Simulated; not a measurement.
Rows from a G0W0 calculation on CaZrS3 (Pnma) (G0W0 on LDA, plane waves, PAW; 2×2×2 mesh, 406 empty bands, screening to 54 eV, plasmon pole), in eV. Spin-orbit coupling is left out.

```
row      Σx     Σc     Vxc     Z
  A  -18.08   2.43  -15.72  0.77
  B   -9.87  -4.43  -15.32  0.78
  C   -9.51  -4.65  -15.20  0.78
  D  -17.96   2.29  -15.77  0.77
  E  -18.13   2.42  -15.79  0.77
  F   -9.96  -4.37  -15.33  0.78
```

Q: Which rows are filled states and which are empty ones, and how can one tell?

Filled: A, D and E. Empty: B, C and F. The sign of Σc tells: for a filled state bare exchange, which holds its interaction with itself, lies below Vxc (Σx − Vxc is -2.2 eV or lower here) and screening gives part back as a positive Σc. For an empty state Σx lies above Vxc (+5.4 eV or more) and the Coulomb hole leaves Σc negative.

Measured cost: 9.3 s on 1 × NVIDIA GB200 (shared by up to 2 runs) with 24 threads of Arm Neoverse V2, shared host (G0W0, LDA, CaZrS3, 20 atoms, k-mesh 2×2×2, cutoff 420 eV, 406 empty bands, screening cutoff 54 eV, plasmon pole).

[Paths, hosts, dates, memory and timing lines, banners, echoed tables and standing remarks are left out of the program output.]

[Logs are printed without paths, hosts, clocks, repeated set-up lines and the standing remarks that a program may print on its own settings, such as how far it seeks lower states.]

[Runs of the session that timed out or met a known fault of the program may be left out.]

[Cells called generated may have been cut or substituted from an entry of the Crystallography Open Database or the Materials Project.]

[Hosts, paths, dates, database ids (printed as entryN), source tags and the programs' standing remarks are cut or masked in the printed files.]
